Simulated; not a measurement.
# Y2Fe17: which magnetic order is lowest, part 2 of 2

Does Y2Fe17 prefer parallel or opposed moments?

Plane-wave spin-polarised DFT; first run at PBEsol; each input names its own settings.

So far, largest site moment (μB): step 2 (order 1, typed as ferro +++++++++++++++++) 2.63; step 3 (order 2, typed as ferri +++−+−−−−+−−+−−−+) 2.41.

**4. Run 3 (antiferro q=(0,1/2,0) +−+−+−+−−+−+−+−++−+−+−+−−+−++−+−−+)**

Level of this step: PBEsol; plane-wave spin-polarised DFT, collinear, default PAW files, self-consistent single point.

Wavevectors q are in fractions of the reciprocal vectors of the first cell as typed.

This order needs a doubled cell of 38 atoms.

Input file input.yaml:

```yaml
crystal:
  lattice:
    - [4.2747320841, 2.4680177195, 4.1092220951]
    - [-8.5494641682, 4.936035439, 8.2184441902]
    - [0.0, -4.936035439, 4.1092220951]
  atoms:
    - { symbol: "Y", position: [0.66035347, 0.330176735, 0.66035347] }
    - { symbol: "Y", position: [0.66035347, 0.830176735, 0.66035347] }
    - { symbol: "Y", position: [0.33964653, 0.169823265, 0.33964653] }
    - { symbol: "Y", position: [0.33964653, 0.669823265, 0.33964653] }
    - { symbol: Fe, position: [0.0, 0.25, 0.0], spin: 2.8 }
    - { symbol: Fe, position: [0.0, 0.75, 0.0], spin: -2.8 }
    - { symbol: Fe, position: [0.0, 0.0, 0.5], spin: 2.8 }
    - { symbol: Fe, position: [0.0, 0.5, 0.5], spin: -2.8 }
    - { symbol: Fe, position: [0.5, 0.0, 0.0], spin: 2.8 }
    - { symbol: Fe, position: [0.5, 0.5, 0.0], spin: -2.8 }
    - { symbol: Fe, position: [0.29333215, 0.0, 0.70666785], spin: 2.8 }
    - { symbol: Fe, position: [0.29333215, 0.5, 0.70666785], spin: -2.8 }
    - { symbol: Fe, position: [0.70666784, 0.146666075, 0.0], spin: -2.8 }
    - { symbol: Fe, position: [0.70666784, 0.646666075, 0.0], spin: 2.8 }
    - { symbol: Fe, position: [0.0, 0.353333925, 0.29333215], spin: -2.8 }
    - { symbol: Fe, position: [0.0, 0.853333925, 0.29333215], spin: 2.8 }
    - { symbol: Fe, position: [0.29333215, 0.353333925, 0.0], spin: -2.8 }
    - { symbol: Fe, position: [0.29333215, 0.853333925, 0.0], spin: 2.8 }
    - { symbol: Fe, position: [0.0, 0.146666075, 0.70666785], spin: -2.8 }
    - { symbol: Fe, position: [0.0, 0.646666075, 0.70666785], spin: 2.8 }
    - { symbol: Fe, position: [0.70666784, 0.0, 0.29333215], spin: 2.8 }
    - { symbol: Fe, position: [0.70666784, 0.5, 0.29333215], spin: -2.8 }
    - { symbol: Fe, position: [0.34451995, 0.42292631, 0.34451995], spin: 2.8 }
    - { symbol: Fe, position: [0.34451995, 0.92292631, 0.34451995], spin: -2.8 }
    - { symbol: Fe, position: [0.34451995, 0.172259975, 0.84585262], spin: 2.8 }
    - { symbol: Fe, position: [0.34451995, 0.672259975, 0.84585262], spin: -2.8 }
    - { symbol: Fe, position: [0.84585262, 0.172259975, 0.34451995], spin: 2.8 }
    - { symbol: Fe, position: [0.84585262, 0.672259975, 0.34451995], spin: -2.8 }
    - { symbol: Fe, position: [0.65548004, 0.07707369, 0.65548005], spin: -2.8 }
    - { symbol: Fe, position: [0.65548004, 0.57707369, 0.65548005], spin: 2.8 }
    - { symbol: Fe, position: [0.65548004, 0.327740025, 0.15414738], spin: -2.8 }
    - { symbol: Fe, position: [0.65548004, 0.827740025, 0.15414738], spin: 2.8 }
    - { symbol: Fe, position: [0.15414738, 0.32774002, 0.65548005], spin: 2.8 }
    - { symbol: Fe, position: [0.15414738, 0.82774002, 0.65548005], spin: -2.8 }
    - { symbol: Fe, position: [0.90348767, 0.451743835, 0.90348767], spin: 2.8 }
    - { symbol: Fe, position: [0.90348767, 0.951743835, 0.90348767], spin: -2.8 }
    - { symbol: Fe, position: [0.09651233, 0.048256165, 0.09651233], spin: -2.8 }
    - { symbol: Fe, position: [0.09651233, 0.548256165, 0.09651233], spin: 2.8 }
magnetization:
  spin_polarized: true
kpoints:
  mp_grid: { grid: [8, 4, 8] }
hamiltonian:
  xc: pbesol
scf:
  occupations: { method: fermi_dirac, width: 0.05 }
checkpoint:
  write: ground.run
  compress: false
  write_wavefunctions: false
  write_every: 100000
```

Command:

```
> dft run input.yaml --threads 32 --pin off --max-ram 92160MiB --backend cuda --events-out ev --progress --plain --runs-dir out --max-vram 78GiB
```

Numbers of over 12 decimals in the logs are rounded to 6 here.

What it wrote:

```text
Engine: dft, aarch64-unknown-linux-gnu
Pseudopotentials: kind: paw
Pseudopotential: Y, paw, valence charge 11, recommended cutoff 420 eV (normal), Y.paw
Pseudopotential: Fe, paw, valence charge 16, recommended cutoff 420 eV (normal), Fe.paw
Functional definition: PBEsol
  exchange = pbesol_x
  correlation = pbesol_c
concurrent solve slots: 30 of 32 are kept, ahead of what memory takes: no pass of the eigensolver takes more rounds on 30
[...]
Crystal: 38 atoms, lattice volume = 520.233 Å³
Basis set: ecut = 420 eV, 10187 PW (Γ)
[...]
SCF 1 converged in 51 iterations: F = -166436.162485 eV  dr2 = 4.19e-8
[...]
k-point 131 ↓: bands = ["-72.1785", "-72.1398", "-72.0837", "-72.0703", "-72.0450", "-71.8931", "-71.8837", "-71.8679", "-71.8406", "-71.8397", "-71.8170", "-71.8138", "-71.6915", "-71.5341", "-71.4348", "-71.4319", "-71.4118", "-70.1620", "-70.0911", "-70.0850", "-69.8166", "-69.7829", "-69.7522", "-69.7446", "-69.7375", "-69.7241", "-69.7132", "-69.6792", "-69.6694", "-69.6536", "-69.6265", "-69.6095", "-69.4803" [...]
End of that report.
Error: SIGINT received: cancelled by the caller after 0 completed passes of a stage behind a converged SCF
```

Wall time 3.8 min (1 × NVIDIA GB200 with 32 threads of Arm Neoverse V2, shared host); peak memory 4.6 GiB.

The run was cut off at the time limit after its SCF loop had closed; no result of it is taken.

The program's message: “Error: SIGINT received: cancelled by the caller after 0 completed passes of a stage behind a converged SCF”

**5. Order 4, typed as antiferro q=(0,1/2,0) +−+−+−+−+−−++−−+−++−+−−++−−+−++−−+**

A self-consistent run from these starting moments shows which magnetic state they lead to.

The cell is doubled to 38 atoms to hold this order.

Input file input.yaml:

```yaml
crystal:
  lattice:
    - [4.2747320841, 2.4680177195, 4.1092220951]
    - [-8.5494641682, 4.936035439, 8.2184441902]
    - [0.0, -4.936035439, 4.1092220951]
  atoms:
    - { symbol: "Y", position: [0.66035347, 0.330176735, 0.66035347] }
    - { symbol: "Y", position: [0.66035347, 0.830176735, 0.66035347] }
    - { symbol: "Y", position: [0.33964653, 0.169823265, 0.33964653] }
    - { symbol: "Y", position: [0.33964653, 0.669823265, 0.33964653] }
    - { symbol: Fe, position: [0.0, 0.25, 0.0], spin: 2.8 }
    - { symbol: Fe, position: [0.0, 0.75, 0.0], spin: -2.8 }
    - { symbol: Fe, position: [0.0, 0.0, 0.5], spin: 2.8 }
    - { symbol: Fe, position: [0.0, 0.5, 0.5], spin: -2.8 }
    - { symbol: Fe, position: [0.5, 0.0, 0.0], spin: 2.8 }
    - { symbol: Fe, position: [0.5, 0.5, 0.0], spin: -2.8 }
    - { symbol: Fe, position: [0.29333215, 0.0, 0.70666785], spin: 2.8 }
    - { symbol: Fe, position: [0.29333215, 0.5, 0.70666785], spin: -2.8 }
    - { symbol: Fe, position: [0.70666784, 0.146666075, 0.0], spin: 2.8 }
    - { symbol: Fe, position: [0.70666784, 0.646666075, 0.0], spin: -2.8 }
    - { symbol: Fe, position: [0.0, 0.353333925, 0.29333215], spin: -2.8 }
    - { symbol: Fe, position: [0.0, 0.853333925, 0.29333215], spin: 2.8 }
    - { symbol: Fe, position: [0.29333215, 0.353333925, 0.0], spin: 2.8 }
    - { symbol: Fe, position: [0.29333215, 0.853333925, 0.0], spin: -2.8 }
    - { symbol: Fe, position: [0.0, 0.146666075, 0.70666785], spin: -2.8 }
    - { symbol: Fe, position: [0.0, 0.646666075, 0.70666785], spin: 2.8 }
    - { symbol: Fe, position: [0.70666784, 0.0, 0.29333215], spin: -2.8 }
    - { symbol: Fe, position: [0.70666784, 0.5, 0.29333215], spin: 2.8 }
    - { symbol: Fe, position: [0.34451995, 0.42292631, 0.34451995], spin: 2.8 }
    - { symbol: Fe, position: [0.34451995, 0.92292631, 0.34451995], spin: -2.8 }
    - { symbol: Fe, position: [0.34451995, 0.172259975, 0.84585262], spin: 2.8 }
    - { symbol: Fe, position: [0.34451995, 0.672259975, 0.84585262], spin: -2.8 }
    - { symbol: Fe, position: [0.84585262, 0.172259975, 0.34451995], spin: -2.8 }
    - { symbol: Fe, position: [0.84585262, 0.672259975, 0.34451995], spin: 2.8 }
    - { symbol: Fe, position: [0.65548004, 0.07707369, 0.65548005], spin: 2.8 }
    - { symbol: Fe, position: [0.65548004, 0.57707369, 0.65548005], spin: -2.8 }
    - { symbol: Fe, position: [0.65548004, 0.327740025, 0.15414738], spin: -2.8 }
    - { symbol: Fe, position: [0.65548004, 0.827740025, 0.15414738], spin: 2.8 }
    - { symbol: Fe, position: [0.15414738, 0.32774002, 0.65548005], spin: -2.8 }
    - { symbol: Fe, position: [0.15414738, 0.82774002, 0.65548005], spin: 2.8 }
    - { symbol: Fe, position: [0.90348767, 0.451743835, 0.90348767], spin: 2.8 }
    - { symbol: Fe, position: [0.90348767, 0.951743835, 0.90348767], spin: -2.8 }
    - { symbol: Fe, position: [0.09651233, 0.048256165, 0.09651233], spin: -2.8 }
    - { symbol: Fe, position: [0.09651233, 0.548256165, 0.09651233], spin: 2.8 }
magnetization:
  spin_polarized: true
kpoints:
  mp_grid: { grid: [8, 4, 8] }
hamiltonian:
  xc: pbesol
scf:
  occupations: { method: fermi_dirac, width: 0.05 }
checkpoint:
  write: ground.run
  compress: false
  write_wavefunctions: false
  write_every: 100000
```

What it wrote:

```text
[...]
Crystal: 38 atoms, lattice volume = 520.233 Å³
Basis set: ecut = 420 eV, 10187 PW (Γ)
Bands: 410, of which v1, the nominal top of the filled ones, is band 294 counted from 1 (293 counted from 0)
Symmetry: 1 space group operations
[...]
k-points: 132 of 256 (time reversal used)
[...]
Free energy (F): -166436.240673 eV
[...]
Internal energy: -166435.767886 eV  (E = F + TS)
E sigma→0 (E₀):  -166436.004280 eV
Entropy (-TS):   -0.472786 eV (-12.442 meV/atom)
Fermi energy:    15.895346 eV
[...]
[key lines of the parts left out:]
SCF converged after 28 iterations
Magnetization: -0.0000 μB (294.0000 up, 294.0000 down)
```

Elapsed: 2.3 min, on 1 × NVIDIA GB200 with 32 threads; peak memory 4.6 GiB.

The run ends antiferromagnetic, with moments up to 2.35 μB; some typed moments turned over, 92.9 meV an atom above the first run in free energy.

**6. Order 5, typed as antiferro q=(0,0,1/2) +−−+−++−−++−−+−+−++−+−−+−+−++−+−−+**

A self-consistent run from these starting moments shows which magnetic state they lead to.

The cell is doubled to 38 atoms to hold this order.

This run holds the same structure in another cell (b 12.845 → 6.423 Å, c 6.423 → 12.845 Å).

Input file input.yaml:

```yaml
crystal:
  lattice:
    - [4.2747320841, 2.4680177195, 4.1092220951]
    - [-4.2747320841, 2.4680177195, 4.1092220951]
    - [0.0, -9.872070878, 8.2184441902]
  atoms:
    - { symbol: "Y", position: [0.66035347, 0.66035347, 0.330176735] }
    - { symbol: "Y", position: [0.66035347, 0.66035347, 0.830176735] }
    - { symbol: "Y", position: [0.33964653, 0.33964653, 0.169823265] }
    - { symbol: "Y", position: [0.33964653, 0.33964653, 0.669823265] }
    - { symbol: Fe, position: [0.0, 0.5, 0.0], spin: 2.8 }
    - { symbol: Fe, position: [0.0, 0.5, 0.5], spin: -2.8 }
    - { symbol: Fe, position: [0.0, 0.0, 0.25], spin: -2.8 }
    - { symbol: Fe, position: [0.0, 0.0, 0.75], spin: 2.8 }
    - { symbol: Fe, position: [0.5, 0.0, 0.0], spin: -2.8 }
    - { symbol: Fe, position: [0.5, 0.0, 0.5], spin: 2.8 }
    - { symbol: Fe, position: [0.29333215, 0.0, 0.353333925], spin: 2.8 }
    - { symbol: Fe, position: [0.29333215, 0.0, 0.853333925], spin: -2.8 }
    - { symbol: Fe, position: [0.70666784, 0.29333215, 0.0], spin: -2.8 }
    - { symbol: Fe, position: [0.70666784, 0.29333215, 0.5], spin: 2.8 }
    - { symbol: Fe, position: [0.0, 0.70666785, 0.146666075], spin: 2.8 }
    - { symbol: Fe, position: [0.0, 0.70666785, 0.646666075], spin: -2.8 }
    - { symbol: Fe, position: [0.29333215, 0.70666785, 0.0], spin: -2.8 }
    - { symbol: Fe, position: [0.29333215, 0.70666785, 0.5], spin: 2.8 }
    - { symbol: Fe, position: [0.0, 0.29333215, 0.353333925], spin: -2.8 }
    - { symbol: Fe, position: [0.0, 0.29333215, 0.853333925], spin: 2.8 }
    - { symbol: Fe, position: [0.70666784, 0.0, 0.146666075], spin: -2.8 }
    - { symbol: Fe, position: [0.70666784, 0.0, 0.646666075], spin: 2.8 }
    - { symbol: Fe, position: [0.34451995, 0.84585262, 0.172259975], spin: 2.8 }
    - { symbol: Fe, position: [0.34451995, 0.84585262, 0.672259975], spin: -2.8 }
    - { symbol: Fe, position: [0.34451995, 0.34451995, 0.42292631], spin: 2.8 }
    - { symbol: Fe, position: [0.34451995, 0.34451995, 0.92292631], spin: -2.8 }
    - { symbol: Fe, position: [0.84585262, 0.34451995, 0.172259975], spin: -2.8 }
    - { symbol: Fe, position: [0.84585262, 0.34451995, 0.672259975], spin: 2.8 }
    - { symbol: Fe, position: [0.65548004, 0.15414738, 0.327740025], spin: -2.8 }
    - { symbol: Fe, position: [0.65548004, 0.15414738, 0.827740025], spin: 2.8 }
    - { symbol: Fe, position: [0.65548004, 0.65548005, 0.07707369], spin: -2.8 }
    - { symbol: Fe, position: [0.65548004, 0.65548005, 0.57707369], spin: 2.8 }
    - { symbol: Fe, position: [0.15414738, 0.65548004, 0.327740025], spin: 2.8 }
    - { symbol: Fe, position: [0.15414738, 0.65548004, 0.827740025], spin: -2.8 }
    - { symbol: Fe, position: [0.90348767, 0.90348767, 0.451743835], spin: 2.8 }
    - { symbol: Fe, position: [0.90348767, 0.90348767, 0.951743835], spin: -2.8 }
    - { symbol: Fe, position: [0.09651233, 0.09651233, 0.048256165], spin: -2.8 }
    - { symbol: Fe, position: [0.09651233, 0.09651233, 0.548256165], spin: 2.8 }
magnetization:
  spin_polarized: true
kpoints:
  mp_grid: { grid: [8, 8, 4] }
hamiltonian:
  xc: pbesol
scf:
  occupations: { method: fermi_dirac, width: 0.05 }
checkpoint:
  write: ground.run
  compress: false
  write_wavefunctions: false
  write_every: 100000
```

What it wrote:

```text
[...]
Crystal: 38 atoms, lattice volume = 520.233 Å³
Basis set: ecut = 420 eV, 10187 PW (Γ)
Bands: 410, of which v1, the nominal top of the filled ones, is band 294 counted from 1 (293 counted from 0)
Symmetry: 1 space group operations
[...]
k-points: 132 of 256 (time reversal used)
[...]
Free energy (F): -166437.917774 eV
[...]
Internal energy: -166437.486117 eV  (E = F + TS)
E sigma→0 (E₀):  -166437.701945 eV
Entropy (-TS):   -0.431657 eV (-11.359 meV/atom)
Fermi energy:    15.900916 eV
[...]
[key lines of the parts left out:]
SCF converged after 44 iterations
Magnetization: -0.0000 μB (294.0000 up, 294.0000 down)
```

Run time: 3.4 min. Hardware: 1 × NVIDIA GB200 with 32 threads; peak memory 4.6 GiB.

The run ends antiferromagnetic, with moments up to 2.50 μB; some typed moments turned over, 48.8 meV an atom above the first run in free energy.

**7. The states side by side**

Lowest of the starts tried; no proof of the ground state; «order kept» is no where a typed moment turned over or fell under 0.15 μB. Ranking, by row:

| typed order | final state | order kept | energy over the lowest (meV an atom) | energy (meV a magnetic atom) | largest moment (μB) | net moment (μB a cell) | atoms |
| --- | --- | --- | --- | --- | --- | --- | --- |
| ferro +++++++++++++++++ | ferromagnetic | yes | 0 | 0 | 2.627 | 38.91 | 19 |
| antiferro q=(0,0,1/2) +--+-++--++--+-+-++-+--+-+-++-+--+ | antiferromagnetic | no | 48.78 | 54.52 | 2.497 | 0 | 38 |
| antiferro q=(0,1/2,0) +-+-+-+-+--++--+-++-+--++--+-++--+ | antiferromagnetic | no | 92.92 | 103.8 | 2.347 | 0 | 38 |
| ferri +++-+----+--+---+ | ferrimagnetic | no | 96.01 | 107.3 | 2.412 | -12.14 | 19 |

**8. What came out**

```
lowest state found                : ferromagnetic (typed ferro +++++++++++++++++)
largest site moment in that state : 2.63 μB
net moment a cell in that state   : 38.9 μB
next state                        : antiferromagnetic, 54.5 meV a magnetic atom higher
```

What this shows: Of the runs that finished, the ferromagnetic state from the start «ferro +++++++++++++++++» lies lowest, with moments up to 2.63 μB, 55 meV a magnetic atom below the next, an antiferromagnetic state. 3 of 4 starts lost or turned typed moments, so their energies belong to the state reached, not the one typed. Not in the ranking, since the run did not finish: «antiferro q=(0,1/2,0) +−+−+−+−−+−+−+−++−+−+−+−−+−++−+−−+».

**Limits.** Only free energies at a smearing of 0.05 eV are compared; with states at the Fermi level the differences shift at zero width. Only 4 distinct collinear end states were compared; further patterns, canted and longer-period orders are not in the ranking. The cell is a computed entry of a database, at its computed volume; whether it is the phase that this substance takes at low temperature was not checked, so the results belong to this structure alone.

[Logs and program files are shortened in this print: banners, set-up blocks, solver, clock and traceback lines can be left out without a mark of their own.]

[Logs are printed without paths, hosts, clocks, repeated set-up lines and the standing remarks that a program may print on its own settings, such as how far it seeks lower states.]

[Hosts, paths, dates, database ids (printed as entryN), source tags and the programs' standing remarks are cut or masked in the printed files.]

[Where a cell is said to come from a database of computed structures, the database is the Materials Project.]
